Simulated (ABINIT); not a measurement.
# AlP (F-43m): a self-consistent loop beyond G0W0, cycle by cycle

Aim: iterate the self-energy on AlP (F-43m) and follow the gap from cycle to cycle.

Calculated with ABINIT 10.8.3; PBE and many-body steps on it, plane waves.

Most raw output is cut from this account.

The database entry behind the starting cell differs from later determinations by our own check (0.1 to 0.3 % short, probably kX units), so it need not match the best structure at ambient conditions.

**1. Set-up**

The structure is cubic, space group F-43m (No. 216). The conventional cell has a = 5.451 Å, b = 5.451 Å, c = 5.451 Å, α = 90.00°, β = 90.00°, γ = 90.00°. Nearest to Al lie 4 P at 2.36 Å. P has 4 Al at 2.36 Å nearest. Farther neighbours are not listed.

Coordinates:

```cif
data_structure
_symmetry_space_group_name_H-M 'F-43m'
_symmetry_Int_Tables_number 216
_cell_length_a 5.4510
_cell_length_b 5.4510
_cell_length_c 5.4510
_cell_angle_alpha 90.000
_cell_angle_beta 90.000
_cell_angle_gamma 90.000
_cell_volume 161.97
loop_
_atom_site_label
_atom_site_type_symbol
_atom_site_symmetry_multiplicity
_atom_site_Wyckoff_symbol
_atom_site_fract_x
_atom_site_fract_y
_atom_site_fract_z
_atom_site_occupancy
Al1 Al 4 a 0.00000 0.00000 0.00000 1
P1 P 4 d 0.25000 0.25000 0.75000 1
```

The cell and positions come from the Crystallography Open Database and are kept as given unless a step says otherwise.

**2. Empty states on the mesh, 4×4×4 mesh, 118 bands**

This step: ABINIT 10.8.3; DFT, PBE, plane waves, norm-conserving pseudopotentials.

The sums over transitions need many empty states on a uniform mesh; this step solves for them.

File run.abi:

```
acell 3*1.0 Angstrom
rprim 
  -0.000000000000 2.725500000000 2.725500000000
  2.725500000000 -0.000000000000 2.725500000000
  2.725500000000 2.725500000000 -0.000000000000
ntypat 2
znucl 13 15
natom 2
typat 1 2
xred 
  0.000000000000 0.000000000000 0.000000000000
  0.250000000000 0.250000000000 0.250000000000
pp_dirpath "pseudos"
pseudos "Al.upf, P.upf"
ecut 18
ngkpt 4 4 4
nshiftk 1
shiftk 0 0 0
kptopt 1
chksymbreak 0
irdden 1
istwfk *1
nband 118
prtvol 0
optdriver 6
gwr_task "HDIAGO"
paral_kgb 0
occopt 1
indata_prefix "in"
outdata_prefix "out"
tmpdata_prefix "tmp"
```

On the command line:

```bash
> OMP_NUM_THREADS=1 mpirun -n 4 abinit run.abi > log
```

Run time: 3.7 s. Hardware: 4 MPI ranks of Arm Neoverse V2, shared host; peak memory 0.39 GiB; 15 s of CPU time.

This step gave:

* gap: 1.564 eV
* k of the valence top: 0, 0, 0
* k of the conduction bottom: 0.5, 0.5, 0
* least direct gap: 3.325 eV
* k points computed: 8
* lowest point of the top converged band, above the valence top: 94.5968 eV

On this mesh the gap is 1.564 eV.

The density comes from a self-consistent run that is not shown.

**3. Screening, 4×4×4 mesh, 110 bands, screening to 130.6 eV**

The RPA dielectric matrix is built and inverted for each q.

This step: RPA screening on PBE, plane waves, norm-conserving pseudopotentials.

run.abi, as its differences from that of step 2:

```diff
@@ -20,10 +20,11 @@
 chksymbreak 0
-irdden 1
 istwfk *1
-nband 118
-prtvol 0
-optdriver 6
-gwr_task "HDIAGO"
-paral_kgb 0
 occopt 1
+irdwfk 1
+optdriver 3
+nband 110
+ecuteps 4.8
+inclvkb 2
+awtr 1
+symchi 1
 indata_prefix "in"
```

Elapsed: 6 s, on 4 MPI ranks; peak memory 0.48 GiB.

This step gave:

```
ε∞ with local fields, on this mesh, along the program's q direction : 10.70
the same without local fields                                       : 12.19
plasma frequency                                                    : 16.51 eV
plane waves in the screening matrix                                 : 137
```

Local fields lower ε∞ by 12 %. On a Γ-centred mesh this coarse the value itself is usually too large, while a short band sum pulls it down.

**4. G0W0**

The self-energy is evaluated for the states that the input lists, and the levels follow from it, in one-shot runs by the linearised quasiparticle equation.

This step: G0W0 on PBE, plane waves, norm-conserving pseudopotentials.

run.abi, as its differences from that of step 3:

```diff
@@ -23,8 +23,17 @@
 irdwfk 1
-optdriver 3
+optdriver 4
 nband 110
+gwcalctyp 0
+ecutsigx 18
+symsigma 1
+nkptgw 2
+kptgw 
+  0.0000000000 0.0000000000 0.0000000000
+  0.5000000000 0.5000000000 0.0000000000
+bdgw 
+  2 8
+  3 6
 ecuteps 4.8
-inclvkb 2
-awtr 1
-symchi 1
+irdscr 1
+ppmodel 1
 indata_prefix "in"
```

Wall time 4.3 s (4 MPI ranks); peak memory 0.49 GiB.

Numbers from this step:

```
G0W0 gap on the points computed              : 2.308 eV
starting gap on the mesh                     : 1.564 eV
k of the valence top                         : 0, 0, 0
k of the conduction bottom                   : 0.5, 0.5, 0
Z at the valence top                         : 0.766
Z at the conduction bottom                   : 0.795
least direct G0W0 gap on the computed points : 4.222 eV
```

The gap on the mesh goes from 1.56 eV to 2.31 eV, a correction of +0.74 eV.

**5. evGW0, cycle 1**

This step: evGW0 on PBE, plane waves, norm-conserving pseudopotentials.

run.abi, as its differences from that of step 4:

```diff
@@ -25,12 +25,24 @@
 nband 110
-gwcalctyp 0
+gwcalctyp 10
 ecutsigx 18
 symsigma 1
-nkptgw 2
+nkptgw 8
 kptgw 
   0.0000000000 0.0000000000 0.0000000000
+  0.2500000000 0.0000000000 0.0000000000
+  0.5000000000 0.0000000000 0.0000000000
+  0.2500000000 0.2500000000 0.0000000000
+  0.5000000000 0.2500000000 0.0000000000
+  -0.2500000000 0.2500000000 0.0000000000
   0.5000000000 0.5000000000 0.0000000000
+  -0.2500000000 0.5000000000 0.2500000000
 bdgw 
-  2 8
-  3 6
+  1 8
+  1 8
+  1 8
+  1 8
+  1 8
+  1 8
+  1 8
+  1 8
 ecuteps 4.8
```

Elapsed: 31 s, on 4 MPI ranks; peak memory 0.55 GiB; 2 min of CPU time.

This step gave:

| Property | Result |
| --- | --- |
| quasiparticle gap on the mesh | 2.531 eV |
| gap of the density functional on the mesh | 1.564 eV |
| k of the valence top | 0, 0, 0 |
| k of the conduction bottom | 0.5, 0.5, 0 |
| Z at the valence top | 0.766 |
| Z at the conduction bottom | 0.795 |
| least direct quasiparticle gap on the computed points | 4.49 eV |

Against G0W0 in ABINIT (4×4×4 mesh, 110 bands, screening to 130.6 eV, Godby-Needs plasmon pole), the gap moves by +0.223 eV. This first cycle still uses the starting levels; it takes the full correction, at all points of the mesh, and its linearised value is 2.308 eV.

**6. evGW0, cycle 2**

The corrected levels of the last cycle go back in.

run.abi, as its differences from that of step 5:

```diff
@@ -50,2 +50,3 @@
 ppmodel 1
+irdqps 1
 indata_prefix "in"
```

It took 31 s on 4 MPI ranks; peak memory 0.55 GiB.

This step gave:

```yaml
quasiparticle_gap_on_the_mesh: 2.424 eV
gap_of_the_density_functional_on_the_mesh: 1.564 eV
k_of_the_valence_top: 0, 0, 0
k_of_the_conduction_bottom: 0.5, 0.5, 0
least_direct_quasiparticle_gap_on_the_computed_points: 4.353 eV
```

Against the cycle before, the gap moves by −0.107 eV.

**7. evGW0, cycle 3**

run.abi is that of step 6.

Elapsed: 31 s, on 4 MPI ranks; peak memory 0.55 GiB; 2 min of CPU time.

This step gave:

- quasiparticle gap on the mesh: 2.437 eV
- gap of the density functional on the mesh: 1.564 eV
- k of the valence top: 0, 0, 0
- k of the conduction bottom: 0.5, 0.5, 0
- least direct quasiparticle gap on the computed points: 4.370 eV

Against the cycle before, the gap moves by +0.013 eV.

**8. evGW0, cycle 4**

run.abi is that of step 7.

The job ended after 31 s (4 MPI ranks; peak memory 0.55 GiB).

Numbers from this step:

* quasiparticle gap on the mesh: 2.435 eV
* gap of the density functional on the mesh: 1.564 eV
* k of the valence top: 0, 0, 0
* k of the conduction bottom: 0.5, 0.5, 0
* least direct quasiparticle gap on the computed points: 4.368 eV

Against the cycle before, the gap moves by −0.002 eV.

**9. Screening, 4×4×4 mesh, 110 bands, screening to 130.6 eV**

This step: RPA screening on PBE, plane waves, norm-conserving pseudopotentials.

File run.abi:

```
acell 3*1.0 Angstrom
rprim 
  -0.000000000000 2.725500000000 2.725500000000
  2.725500000000 -0.000000000000 2.725500000000
  2.725500000000 2.725500000000 -0.000000000000
ntypat 2
znucl 13 15
natom 2
typat 1 2
xred 
  0.000000000000 0.000000000000 0.000000000000
  0.250000000000 0.250000000000 0.250000000000
pp_dirpath "pseudos"
pseudos "Al.upf, P.upf"
ecut 18
ngkpt 4 4 4
nshiftk 1
shiftk 0 0 0
kptopt 1
chksymbreak 0
istwfk *1
occopt 1
irdwfk 1
optdriver 3
nband 110
ecuteps 4.8
inclvkb 2
awtr 1
symchi 1
gwcalctyp 10
mbpt_sciss 1.062 eV
nqptdm 1
qptdm 
  0 0 0
indata_prefix "in"
outdata_prefix "out"
tmpdata_prefix "tmp"
```

Run time: 2.2 s. Hardware: 4 MPI ranks; peak memory 0.13 GiB; 8.5 s of CPU time.

This step gave:

| Property | Result |
| --- | --- |
| ε∞ with local fields, on this mesh, along the program's q direction | 8.930 |
| the same without local fields | 10.03 |
| plasma frequency | 16.51 eV |
| plane waves in the screening matrix | 137 |

This screening uses the functional's bands under a rigid shift, the mean opening of the cycle before.

**10. Screening, 4×4×4 mesh, 110 bands, screening to 130.6 eV**

This step: RPA screening on PBE from quasiparticle energies, plane waves, norm-conserving pseudopotentials.

run.abi, as its differences from that of step 9:

```diff
@@ -29,7 +29,13 @@
 symchi 1
+irdqps 1
 gwcalctyp 10
-mbpt_sciss 1.062 eV
-nqptdm 1
+nqptdm 7
 qptdm 
-  0 0 0
+  0.2500000000 0.0000000000 0.0000000000
+  0.5000000000 0.0000000000 0.0000000000
+  0.2500000000 0.2500000000 0.0000000000
+  0.5000000000 0.2500000000 0.0000000000
+  -0.2500000000 0.2500000000 0.0000000000
+  0.5000000000 0.5000000000 0.0000000000
+  -0.2500000000 0.5000000000 0.2500000000
 indata_prefix "in"
```

File mrgscr.stdin:

```
2
merged
q0_SCR
out_SCR
1
```

On the command line:

```bash
> OMP_NUM_THREADS=1 mpirun -n 4 abinit run.abi > log; mrgscr < mrgscr.stdin
```

Elapsed: 5.7 s, on 4 MPI ranks; peak memory 0.47 GiB; 22 s of CPU time.

Numbers from this step:

- plasma frequency: 16.51 eV
- plane waves in the screening matrix: 137

This screening reads the quasiparticle levels of the cycle before.

**11. evGW, cycle 1**

This step: evGW on PBE, plane waves, norm-conserving pseudopotentials.

run.abi, as its differences from that of step 10:

```diff
@@ -23,12 +23,10 @@
 irdwfk 1
-optdriver 3
+optdriver 4
 nband 110
-ecuteps 4.8
-inclvkb 2
-awtr 1
-symchi 1
-irdqps 1
 gwcalctyp 10
-nqptdm 7
-qptdm 
+ecutsigx 18
+symsigma 1
+nkptgw 8
+kptgw 
+  0.0000000000 0.0000000000 0.0000000000
   0.2500000000 0.0000000000 0.0000000000
@@ -40,2 +38,15 @@
   -0.2500000000 0.5000000000 0.2500000000
+bdgw 
+  1 8
+  1 8
+  1 8
+  1 8
+  1 8
+  1 8
+  1 8
+  1 8
+ecuteps 4.8
+irdscr 1
+ppmodel 1
+irdqps 1
 indata_prefix "in"
```

On the command line:

```bash
> OMP_NUM_THREADS=1 mpirun -n 4 abinit run.abi > log
```

Elapsed: 31 s, on 4 MPI ranks; peak memory 0.55 GiB; 2 min of CPU time.

This step gave:

```
quasiparticle gap on the mesh                         : 2.589 eV
gap of the density functional on the mesh             : 1.564 eV
k of the valence top                                  : 0, 0, 0
k of the conduction bottom                            : 0.5, 0.5, 0
least direct quasiparticle gap on the computed points : 4.545 eV
```

Against G0W0 in ABINIT (4×4×4 mesh, 110 bands, screening to 130.6 eV, Godby-Needs plasmon pole), the gap moves by +0.281 eV.

**12. Screening, 4×4×4 mesh, 110 bands, screening to 130.6 eV**

This step: RPA screening on PBE, plane waves, norm-conserving pseudopotentials.

File run.abi:

```
acell 3*1.0 Angstrom
rprim 
  -0.000000000000 2.725500000000 2.725500000000
  2.725500000000 -0.000000000000 2.725500000000
  2.725500000000 2.725500000000 -0.000000000000
ntypat 2
znucl 13 15
natom 2
typat 1 2
xred 
  0.000000000000 0.000000000000 0.000000000000
  0.250000000000 0.250000000000 0.250000000000
pp_dirpath "pseudos"
pseudos "Al.upf, P.upf"
ecut 18
ngkpt 4 4 4
nshiftk 1
shiftk 0 0 0
kptopt 1
chksymbreak 0
istwfk *1
occopt 1
irdwfk 1
optdriver 3
nband 110
ecuteps 4.8
inclvkb 2
awtr 1
symchi 1
gwcalctyp 10
mbpt_sciss 1.246 eV
nqptdm 1
qptdm 
  0 0 0
indata_prefix "in"
outdata_prefix "out"
tmpdata_prefix "tmp"
```

Run time: 2.2 s. Hardware: 4 MPI ranks; peak memory 0.13 GiB.

This step gave:

| Property | Result |
| --- | --- |
| ε∞ with local fields, on this mesh, along the program's q direction | 8.690 |
| the same without local fields | 9.736 |
| plasma frequency | 16.51 eV |
| plane waves in the screening matrix | 137 |

This screening uses the functional's bands under a rigid shift, the mean opening of the cycle before.

**13. Screening, 4×4×4 mesh, 110 bands, screening to 130.6 eV**

This step: RPA screening on PBE from quasiparticle energies, plane waves, norm-conserving pseudopotentials.

run.abi, as its differences from that of step 12:

```diff
@@ -29,7 +29,13 @@
 symchi 1
+irdqps 1
 gwcalctyp 10
-mbpt_sciss 1.246 eV
-nqptdm 1
+nqptdm 7
 qptdm 
-  0 0 0
+  0.2500000000 0.0000000000 0.0000000000
+  0.5000000000 0.0000000000 0.0000000000
+  0.2500000000 0.2500000000 0.0000000000
+  0.5000000000 0.2500000000 0.0000000000
+  -0.2500000000 0.2500000000 0.0000000000
+  0.5000000000 0.5000000000 0.0000000000
+  -0.2500000000 0.5000000000 0.2500000000
 indata_prefix "in"
```

mrgscr.stdin is that of step 10.

On the command line:

```bash
> OMP_NUM_THREADS=1 mpirun -n 4 abinit run.abi > log; mrgscr < mrgscr.stdin
```

Elapsed: 5.6 s, on 4 MPI ranks; peak memory 0.47 GiB.

Numbers from this step:

```
plasma frequency                    : 16.51 eV
plane waves in the screening matrix : 137
```

This screening reads the quasiparticle levels of the cycle before.

**14. evGW, cycle 2**

This step: evGW on PBE, plane waves, norm-conserving pseudopotentials.

run.abi, as its differences from that of step 13:

```diff
@@ -23,12 +23,10 @@
 irdwfk 1
-optdriver 3
+optdriver 4
 nband 110
-ecuteps 4.8
-inclvkb 2
-awtr 1
-symchi 1
-irdqps 1
 gwcalctyp 10
-nqptdm 7
-qptdm 
+ecutsigx 18
+symsigma 1
+nkptgw 8
+kptgw 
+  0.0000000000 0.0000000000 0.0000000000
   0.2500000000 0.0000000000 0.0000000000
@@ -40,2 +38,15 @@
   -0.2500000000 0.5000000000 0.2500000000
+bdgw 
+  1 8
+  1 8
+  1 8
+  1 8
+  1 8
+  1 8
+  1 8
+  1 8
+ecuteps 4.8
+irdscr 1
+ppmodel 1
+irdqps 1
 indata_prefix "in"
```

On the command line:

```bash
> OMP_NUM_THREADS=1 mpirun -n 4 abinit run.abi > log
```

Wall time 31 s (4 MPI ranks); peak memory 0.55 GiB.

This step gave:

* quasiparticle gap on the mesh: 2.606 eV
* gap of the density functional on the mesh: 1.564 eV
* k of the valence top: 0, 0, 0
* k of the conduction bottom: 0.5, 0.5, 0
* least direct quasiparticle gap on the computed points: 4.560 eV

Against the cycle before, the gap moves by +0.017 eV.

**15. Screening, 4×4×4 mesh, 110 bands, screening to 130.6 eV**

This step: RPA screening on PBE, plane waves, norm-conserving pseudopotentials.

File run.abi:

```
acell 3*1.0 Angstrom
rprim 
  -0.000000000000 2.725500000000 2.725500000000
  2.725500000000 -0.000000000000 2.725500000000
  2.725500000000 2.725500000000 -0.000000000000
ntypat 2
znucl 13 15
natom 2
typat 1 2
xred 
  0.000000000000 0.000000000000 0.000000000000
  0.250000000000 0.250000000000 0.250000000000
pp_dirpath "pseudos"
pseudos "Al.upf, P.upf"
ecut 18
ngkpt 4 4 4
nshiftk 1
shiftk 0 0 0
kptopt 1
chksymbreak 0
istwfk *1
occopt 1
irdwfk 1
optdriver 3
nband 110
ecuteps 4.8
inclvkb 2
awtr 1
symchi 1
gwcalctyp 10
mbpt_sciss 1.265 eV
nqptdm 1
qptdm 
  0 0 0
indata_prefix "in"
outdata_prefix "out"
tmpdata_prefix "tmp"
```

Run time: 2.2 s. Hardware: 4 MPI ranks; peak memory 0.13 GiB; 8.4 s of CPU time.

This step gave:

```
ε∞ with local fields, on this mesh, along the program's q direction : 8.666
the same without local fields                                       : 9.707
plasma frequency                                                    : 16.51 eV
plane waves in the screening matrix                                 : 137
```

This screening uses the functional's bands under a rigid shift, the mean opening of the cycle before.

**16. Screening, 4×4×4 mesh, 110 bands, screening to 130.6 eV**

This step: RPA screening on PBE from quasiparticle energies, plane waves, norm-conserving pseudopotentials.

run.abi, as its differences from that of step 15:

```diff
@@ -29,7 +29,13 @@
 symchi 1
+irdqps 1
 gwcalctyp 10
-mbpt_sciss 1.265 eV
-nqptdm 1
+nqptdm 7
 qptdm 
-  0 0 0
+  0.2500000000 0.0000000000 0.0000000000
+  0.5000000000 0.0000000000 0.0000000000
+  0.2500000000 0.2500000000 0.0000000000
+  0.5000000000 0.2500000000 0.0000000000
+  -0.2500000000 0.2500000000 0.0000000000
+  0.5000000000 0.5000000000 0.0000000000
+  -0.2500000000 0.5000000000 0.2500000000
 indata_prefix "in"
```

mrgscr.stdin is that of step 13.

On the command line:

```bash
> OMP_NUM_THREADS=1 mpirun -n 4 abinit run.abi > log; mrgscr < mrgscr.stdin
```

Run time: 5.6 s. Hardware: 4 MPI ranks; peak memory 0.47 GiB; 22 s of CPU time.

This step gave:

| Item | Value |
| --- | --- |
| plasma frequency | 16.51 eV |
| plane waves in the screening matrix | 137 |

This screening reads the quasiparticle levels of the cycle before.

**17. evGW, cycle 3**

This step: evGW on PBE, plane waves, norm-conserving pseudopotentials.

run.abi, as its differences from that of step 16:

```diff
@@ -23,12 +23,10 @@
 irdwfk 1
-optdriver 3
+optdriver 4
 nband 110
-ecuteps 4.8
-inclvkb 2
-awtr 1
-symchi 1
-irdqps 1
 gwcalctyp 10
-nqptdm 7
-qptdm 
+ecutsigx 18
+symsigma 1
+nkptgw 8
+kptgw 
+  0.0000000000 0.0000000000 0.0000000000
   0.2500000000 0.0000000000 0.0000000000
@@ -40,2 +38,15 @@
   -0.2500000000 0.5000000000 0.2500000000
+bdgw 
+  1 8
+  1 8
+  1 8
+  1 8
+  1 8
+  1 8
+  1 8
+  1 8
+ecuteps 4.8
+irdscr 1
+ppmodel 1
+irdqps 1
 indata_prefix "in"
```

On the command line:

```bash
> OMP_NUM_THREADS=1 mpirun -n 4 abinit run.abi > log
```

Run time: 31 s. Hardware: 4 MPI ranks; peak memory 0.55 GiB.

This step gave:

```yaml
quasiparticle_gap_on_the_mesh: 2.606 eV
gap_of_the_density_functional_on_the_mesh: 1.564 eV
k_of_the_valence_top: 0, 0, 0
k_of_the_conduction_bottom: 0.5, 0.5, 0
least_direct_quasiparticle_gap_on_the_computed_points: 4.561 eV
```

Against the cycle before, the gap moves by +0.000 eV.

**18. The runs together**

Times are wall times on 4 MPI ranks of Arm Neoverse V2, shared host, good to a factor of about two. A run's time includes the screening step that it read.

| run | mesh | bands | screening cutoff (eV) | DFT gap (eV) | gap on the mesh (eV) | direct (eV) | ε∞ used | time |
| --- | --- | --- | --- | --- | --- | --- | --- | --- |
| G0W0 | 4×4×4 | 110 | 130.6 | 1.564 | 2.308 | 4.222 | 10.70 | 10 s |
| evGW0, cycle 1 | 4×4×4 | 110 | 130.6 | 1.564 | 2.531 | 4.490 | 10.70 | 37 s |
| evGW0, cycle 2 | 4×4×4 | 110 | 130.6 | 1.564 | 2.424 | 4.353 | 10.70 | 37 s |
| evGW0, cycle 3 | 4×4×4 | 110 | 130.6 | 1.564 | 2.437 | 4.370 | 10.70 | 37 s |
| evGW0, cycle 4 | 4×4×4 | 110 | 130.6 | 1.564 | 2.435 | 4.368 | 10.70 | 37 s |
| evGW, cycle 1 | 4×4×4 | 110 | 130.6 | 1.564 | 2.589 | 4.545 | 8.93 | 39 s |
| evGW, cycle 2 | 4×4×4 | 110 | 130.6 | 1.564 | 2.606 | 4.560 | 8.69 | 38 s |
| evGW, cycle 3 | 4×4×4 | 110 | 130.6 | 1.564 | 2.606 | 4.561 | 8.67 | 38 s |

**19. What came out**

```yaml
g0w0: 2.308 eV
evgw0_cycle_1: 2.531 eV
evgw0_cycle_2: 2.424 eV
evgw0_cycle_3: 2.437 eV
evgw0_cycle_4: 2.435 eV
evgw_cycle_1: 2.589 eV
evgw_cycle_2: 2.606 eV
evgw_cycle_3: 2.606 eV
known_limits: not at the basis limit; coarse k mesh
```

What this shows: Only the bands that the input lists are updated; the others, empty or deep, keep the functional's energies or take a rigid shift. The evGW loop starts from the last levels of evGW0, so its cycles and time come on top of those. evGW0 ends at 2.43 eV, +0.13 eV from G0W0, after 4 cycles that took 2.1 min beside the first screening; the last moved the gap by 0.002 eV. evGW ends at 2.61 eV, +0.30 eV from G0W0, after 3 cycles that took 1.9 min beside the first screening; the last moved the gap by 0.000 eV. The first cycle of evGW0 takes the full correction, without the factor Z, so it overshoots the one-shot value. Bands and cutoff are finite, so the gap is not at the basis limit. The miss can reach some tenths of an eV and take either sign; the mesh is an error of its own. The 4×4×4 mesh is coarse for this cell, which bears on the long-range parts of exchange and screening. In the updated screening the q = 0 part is built from Kohn-Sham bands under a rigid shift, the other q from the quasiparticle levels.

[Paths, hosts, dates, memory and timing lines, banners, echoed tables and standing remarks are left out of the program output.]

[Logs are printed without paths, hosts, clocks, repeated set-up lines and the standing remarks that a program may print on its own settings, such as how far it seeks lower states.]

[Runs of the session that timed out or met a known fault of the program may be left out.]

[Hosts, paths, dates, database ids (printed as entryN), source tags and the programs' standing remarks are cut or masked in the printed files.]

[G0W0 gaps are taken among the corrected bands and points alone; a level outside them can change the order at an edge.]

[Where the unnamed code stands beside ABINIT at settings called matched, ABINIT's density can come from a denser mesh and the files from another edition; pairs whose starting gaps differed by over 0.03 eV were left out, so agreement reads better than it is.]
